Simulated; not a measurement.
# Charge state −1 of N_F in KAsF6 (R-3), part 2 of 2

Aim: the structure, spin and electronic states of N_F in KAsF6 (R-3) with charge −1. The model is a cell of 64 host atoms with 1 F taken out and 1 N put in.

Plane-wave PAW DFT, PBEsol; relaxation and single points of a defect supercell at fixed charge in a uniform background.

So far: Set-up; Relaxing the atoms, PBEsol.

## 3. Single point

Level of this step: plane-wave PAW DFT, PBEsol; single point of a charged defect supercell on the structure relaxed with PBEsol.

This run also reports how far each state near the gap is spread, and the spin density at the nuclei.

The input, qm1_M1.point/input.yaml:

```yaml
crystal:
  checkpoint: "../qm1_M1.relax.run"
  host: checkpoint
total_charge: -1
basis:
  ecutwfc: 420
  xc_grid: 2
hamiltonian:
  xc: pbesol
kpoints:
  mp_grid: { grid: [1, 1, 1], shift: [0.25, 0.25, 0.25] }
magnetization:
  spin_polarized: true
  initial_magnetization: 1
  spin_locking: { lock_magnetization: hard }
scf:
  occupations: { method: fermi_dirac, width: 0.01 }
  max_iter: 60
output:
  forces: true
  eigenvalues: true
  charged_corrections:
    epsilon: [1.98, 1.98, 2.03]
    static_epsilon: [8.0, 8.0, 5.61]
    defect_position: [0.384051, 0.361553, 0.53911]
  eigenstates: { localisation: true }
  populations: true
  efg: {}
checkpoint:
  read: "../qm1_M1.relax.run"
  write: "../qm1_M1.point.run"
  compress: false
  write_wavefunctions: false
  write_every: 100000
```

Started as:

```console
dft run input.yaml --threads 4 --pin off --max-ram 6594MiB --backend cpu --events-out ev --progress --plain --runs-dir out
```

Numbers of over 12 decimals in the logs are rounded to 6 here.

Output:

```text
[...]
crystal.checkpoint: the structure is that of <dir>, a `relax` run, at its step 10: its result, under pbesol at a charge of -1 e; 64 atoms read, 0 with a starting moment; crystal.structure_sha256 for this input is
[...]
Crystal: 64 atoms, lattice volume = 929.417 Å³
Basis set: ecut = 420 eV, 18215 PW (Γ), exchange–correlation on 144×144×144 points (8 copies of the dense FFT grid, shifted against one another)
Bands: 328, of which v1, the nominal top of the filled ones, is band 264 counted from 1 (263 counted from 0)
Symmetry: 1 space group operations
[...]
k-points: 1
[...]
Starting moments: Σ|m| = 1 μB on 64 of 64 sites; this step starts from the density that it was given
[...]
SCF iter   2: F=-88646.171881 eV  HF=-88646.171881 eV  |F-HF|=1.16e-10  |Δ(HF+E_count)|=   1.83e-9  Δρ=6.40e-7 (↑2.37e-7 ↓6.40e-7)  dr2=2.90e-9  dr2_m=9.86e-10  M=1.000 μB ∫|m|=1.081 μB  ethr=2.49e-12  ⟨swp⟩=3.0  Hψ=1211  notcnv=0
SCF 1 converged in 2 iterations: F = -88646.171881 eV  dr2 = 2.90e-9
[...]
SCF converged after 2 iterations
Magnetization: 1.0000 μB (264.0000 up, 263.0000 down)
Absolute magnetization: 1.0819 μB (∫|ρ↑−ρ↓|, with the PAW one-centre terms)
[...]
Per-site moments (μB) at R_I (Å): [(-0.000786572, 1.139587), (-1.6564022059241172e-5, 0.722288), (-5.827855169886068e-6, 0.722277), [... 61 left out ...]
Free energy (F): -88646.171881 eV
[...]
Internal energy: -88646.171881 eV  (E = F + TS)
E sigma→0 (E₀):  -88646.171881 eV
Fermi energy:    5.177993 (↑ 5.227447, ↓ 5.177993) eV
[...]
--- Forces (eV/Å), atoms counted from 1 ---
  atom   1  K     -0.00056726    -0.00059333     0.00149341
  atom   2  As    -0.00008978     0.00102915    -0.00011592
  [... 6 atoms left out ...]
  atom   9  K      0.00121336     0.00107809    -0.00026209
  [... 1 atom left out ...]
  atom  11  F      0.00065847    -0.00155309     0.00020271
  [... 2 atoms left out ...]
  atom  14  N     -0.00100805     0.00515485     0.00063571
  [... 1 atom left out ...]
  atom  16  F      0.00129358     0.00036294    -0.00027127
  [... 6 atoms left out ...]
  atom  23  F      0.00158131    -0.00155347    -0.00305953
  [... 8 atoms left out ...]
  atom  32  F     -0.00183277    -0.00459833     0.00172824
  [... 4 atoms left out ...]
  atom  37  F     -0.00097755    -0.00153471    -0.00070422
  [... 5 atoms left out ...]
  atom  43  F      0.00088017     0.00080900     0.00299383
  [... 14 atoms left out ...]
  atom  58  As    -0.00021568     0.00418848    -0.00405012
  [... 6 atoms left out ...]
  max |Σ_I F_I| component: 2.55e-5 eV/Å
--- PAW observables at the nuclei: V_zz in 10²¹ V/m², potentials from the cell's mean, atoms counted from 1 ---
  atom   1  K  V_zz =    -1.858433   η = 0.0296   by run symmetry: allowed
            electrostatic potential = -2064.073756 V   contact ρ = 34664.857734 e/Å³   contact ρ_s (e/Å³): all electrons -0.064995, valence -0.064359
  [... 14 lines on atoms farther from the defect left out ...]
  atom   9  K  V_zz =    -2.029726   η = 0.1949   by run symmetry: allowed
[...]
atom  11  F  V_zz =   +19.476005   η = 0.0936   by run symmetry: allowed
[...]
atom  14  N  V_zz =   -13.282103   η = 0.3096   by run symmetry: allowed
[...]
atom  16  F  V_zz =   +19.424200   η = 0.0959   by run symmetry: allowed
[...]
atom  23  F  V_zz =   +16.008930   η = 0.0356   by run symmetry: allowed
[...]
atom  32  F  V_zz =   +15.731130   η = 0.2178   by run symmetry: allowed
[...]
atom  37  F  V_zz =   +15.873366   η = 0.1061   by run symmetry: allowed
[...]
atom  43  F  V_zz =   +15.816131   η = 0.1819   by run symmetry: allowed
[...]
atom  58  As V_zz =   -15.637663   η = 0.2937   by run symmetry: allowed
[...]
F Makov-Payne    = n/a  (the rows are of the electrons' constant alone; dft place-levels tells what screens the charge)
[...]
--- Band table (eV) ---
[...]
--- Löwdin populations: 64 sites ---
  site symbol       q [e]    m [muB]
     0      K      8.1908    -0.0019
     1     As     12.7747    -0.0000
  [... 6 atoms left out ...]
     8      K      8.1919    -0.0024
  [... 1 atom left out ...]
    10      F      7.4487     0.0037
  [... 2 atoms left out ...]
    13      N      5.7327     0.9597
  [... 1 atom left out ...]
    15      F      7.4516     0.0029
  [... 6 atoms left out ...]
    22      F      7.5147     0.0177
  [... 8 atoms left out ...]
    31      F      7.5248     0.0044
  [... 4 atoms left out ...]
    36      F      7.5216     0.0070
  [... 5 atoms left out ...]
    42      F      7.5177     0.0117
  [... 14 atoms left out ...]
    57     As     13.0481    -0.0068
  [... 6 atoms left out ...]
  spilling = 0.005027 (of n_electrons = 527.000000)
```

The job ended after 32 s (4 threads of Arm Neoverse V2, shared host; peak memory 3 GiB).

From eigenstates.tsv, first k-point; energies on the run's zero. The participation number counts the atoms that a state is spread over, of 64; bands count from 0.

| spin | band | energy (eV) | occupation | participation | largest share on | share |
| --- | --- | --- | --- | --- | --- | --- |
| down | 257 | 0.695 | 1.00 | 4.0 | F37 | 0.37 |
| down | 258 | 1.003 | 1.00 | 3.4 | F52 | 0.45 |
| down | 259 | 1.102 | 1.00 | 4.5 | F52 | 0.29 |
| down | 260 | 1.204 | 1.00 | 5.1 | F32 | 0.27 |
| down | 261 | 2.392 | 1.00 | 3.2 | N14 | 0.53 |
| down | 262 | 4.803 | 1.00 | 1.6 | N14 | 0.79 |
| down | 263 | 5.553 | 0.00 | 1.7 | N14 | 0.75 |
| down | 264 | 6.149 | 0.00 | 43.8 | As34 | 0.05 |
| down | 265 | 6.385 | 0.00 | 22.8 | As18 | 0.12 |
| down | 266 | 6.393 | 0.00 | 28.2 | As10 | 0.09 |
| down | 267 | 6.521 | 0.00 | 26.7 | As2 | 0.10 |
| up | 258 | 0.977 | 1.00 | 3.2 | F52 | 0.47 |
| up | 259 | 1.086 | 1.00 | 4.3 | F52 | 0.32 |
| up | 260 | 1.183 | 1.00 | 5.1 | F32 | 0.28 |
| up | 261 | 1.991 | 1.00 | 3.3 | N14 | 0.51 |
| up | 262 | 3.334 | 1.00 | 1.5 | N14 | 0.81 |
| up | 263 | 4.310 | 1.00 | 1.5 | N14 | 0.80 |
| up | 264 | 6.145 | 0.00 | 43.9 | As18 | 0.05 |
| up | 265 | 6.369 | 0.00 | 24.4 | As34 | 0.09 |
| up | 266 | 6.391 | 0.00 | 28.9 | As10 | 0.09 |
| up | 267 | 6.519 | 0.00 | 22.8 | As26 | 0.13 |
| up | 268 | 6.521 | 0.00 | 24.9 | As42 | 0.10 |

Under PBEsol at one point at (¼, ¼, ¼), the highest filled state is spin down, spread over 2 of 64 atoms, and the lowest empty one, 0.75 eV above it, is spin down, spread over 2 of 64 atoms.

Löwdin populations of the atoms near the centre, and their excess over far atoms of the same element, which can also hold differences between inequivalent host sites (the log counts sites from 0):

| atom | distance from the centre (Å) | electrons | excess |
| --- | --- | --- | --- |
| N14 | 0.12 | 5.733 | - |
| As58 | 1.67 | 13.048 | 0.272 |
| F43 | 2.60 | 7.518 | 0.062 |
| F23 | 2.60 | 7.515 | 0.059 |
| F37 | 2.62 | 7.522 | 0.065 |
| F32 | 2.65 | 7.525 | 0.069 |
| K9 | 2.74 | 8.192 | 0.014 |
| K1 | 2.83 | 8.191 | 0.013 |

The largest moments in the atoms' spheres: N14 0.59, F23 0.02, F43 0.01, F37 0.01, F11 0.00, F32 0.00 μB.

Isotropic hyperfine couplings from the contact spin densities (Fermi contact term with core polarisation, no dipolar part), the largest:

| atom | isotope | distance from the centre (Å) | contact spin density (e/Å³) | A (MHz) |
| --- | --- | --- | --- | --- |
| As58 | 75As | 1.67 | -2.78 | -316.0 |
| F11 | 19F | 2.94 | 0.0937 | 58.4 |
| F23 | 19F | 2.60 | 0.0831 | 51.8 |
| F16 | 19F | 2.97 | 0.0494 | 30.8 |
| F43 | 19F | 2.60 | 0.0448 | 27.9 |
| As50 | 75As | 4.50 | -0.0890 | -10.1 |
| N14 | 14N | 0.12 | 0.181 | 8.7 |
| F32 | 19F | 2.65 | -0.0122 | -7.6 |
| F36 | 19F | 3.42 | 0.0100 | 6.2 |
| F45 | 19F | 3.31 | -0.00854 | -5.3 |

From the caveats of place-levels on the PBEsol run of this state at one point at (¼, ¼, ¼), each cut to its opening words:

- charge −1 (1 μB): how wide its charge is, is not read beside other atoms or cores, and a band state would take no correction
- charge −1 (1 μB): its alignment with the host at atomic sites is doubtful: the mean over the far sites moves by -0.1527 eV from their farther parts to their nearer, more than [...]
- charge −1 (1 μB): flagged: stability check not made

## 4. Results

* charge: −1
* total moment: 1.00 μB, locked in the input
* energy gained in the first finished relaxation of this state as set up: 1.95 eV, from the randomly displaced start
* largest displacement from the ideal sites: 0.23 Å
* neighbours of N14: As 1.77, F 2.63, F 2.68, K 2.69, F 2.71, F 2.74, K 2.76 Å
* correction by place-levels, image charge and alignment (PBEsol): 0.30 eV
* move of N14 off its site: 0.12 Å
* highest filled state at the first k-point: spin down, spread over 2 of 64 atoms
* lowest empty state at the first k-point: 0.75 eV above it, spin down, spread over 2 of 64 atoms
* largest moment in an atom's sphere: 0.59 μB on N14
* largest contact hyperfine coupling: -316 MHz (75As, As58)

At charge −1 the cell relaxes by 1.95 eV from its start (a figure that depends in part on that start) in its first finished relaxation; after the last one (PBEsol) atoms stand up to 0.23 Å from the ideal sites; at the first k-point the highest filled state is spread over 2 of 64 atoms and the lowest empty one lies 0.75 eV above it. place-levels (PBEsol) holds charge −1 at 1 μB, and puts (0/−1) at 4.24 eV and (−1/−2) at 5.41 eV (with band filling) above the valence top, with a gap of 5.31 eV. The energy fell by 1.946 eV from the randomly displaced start; against the sites as typed, K49 ends farthest off, by 0.23 Å, once the mean shift is taken out. Limits: one k-point off the zone centre stands for the whole zone; PBEsol makes the gap too small and tends to spread out bound carriers.

[Logs are printed without paths, hosts, clocks, repeated set-up lines and the standing remarks that a program may print on its own settings, such as how far it seeks lower states.]

[Hosts, paths, dates, database ids (printed as entryN), source tags and the programs' standing remarks are cut or masked in the printed files.]

[A defect's name tells the site on which it was built; relaxed atoms can leave that site.]

[For some hosts the program warned that the k-mesh of the response run may be too coarse for force constants and the static dielectric constant; such warnings are not shown here.]
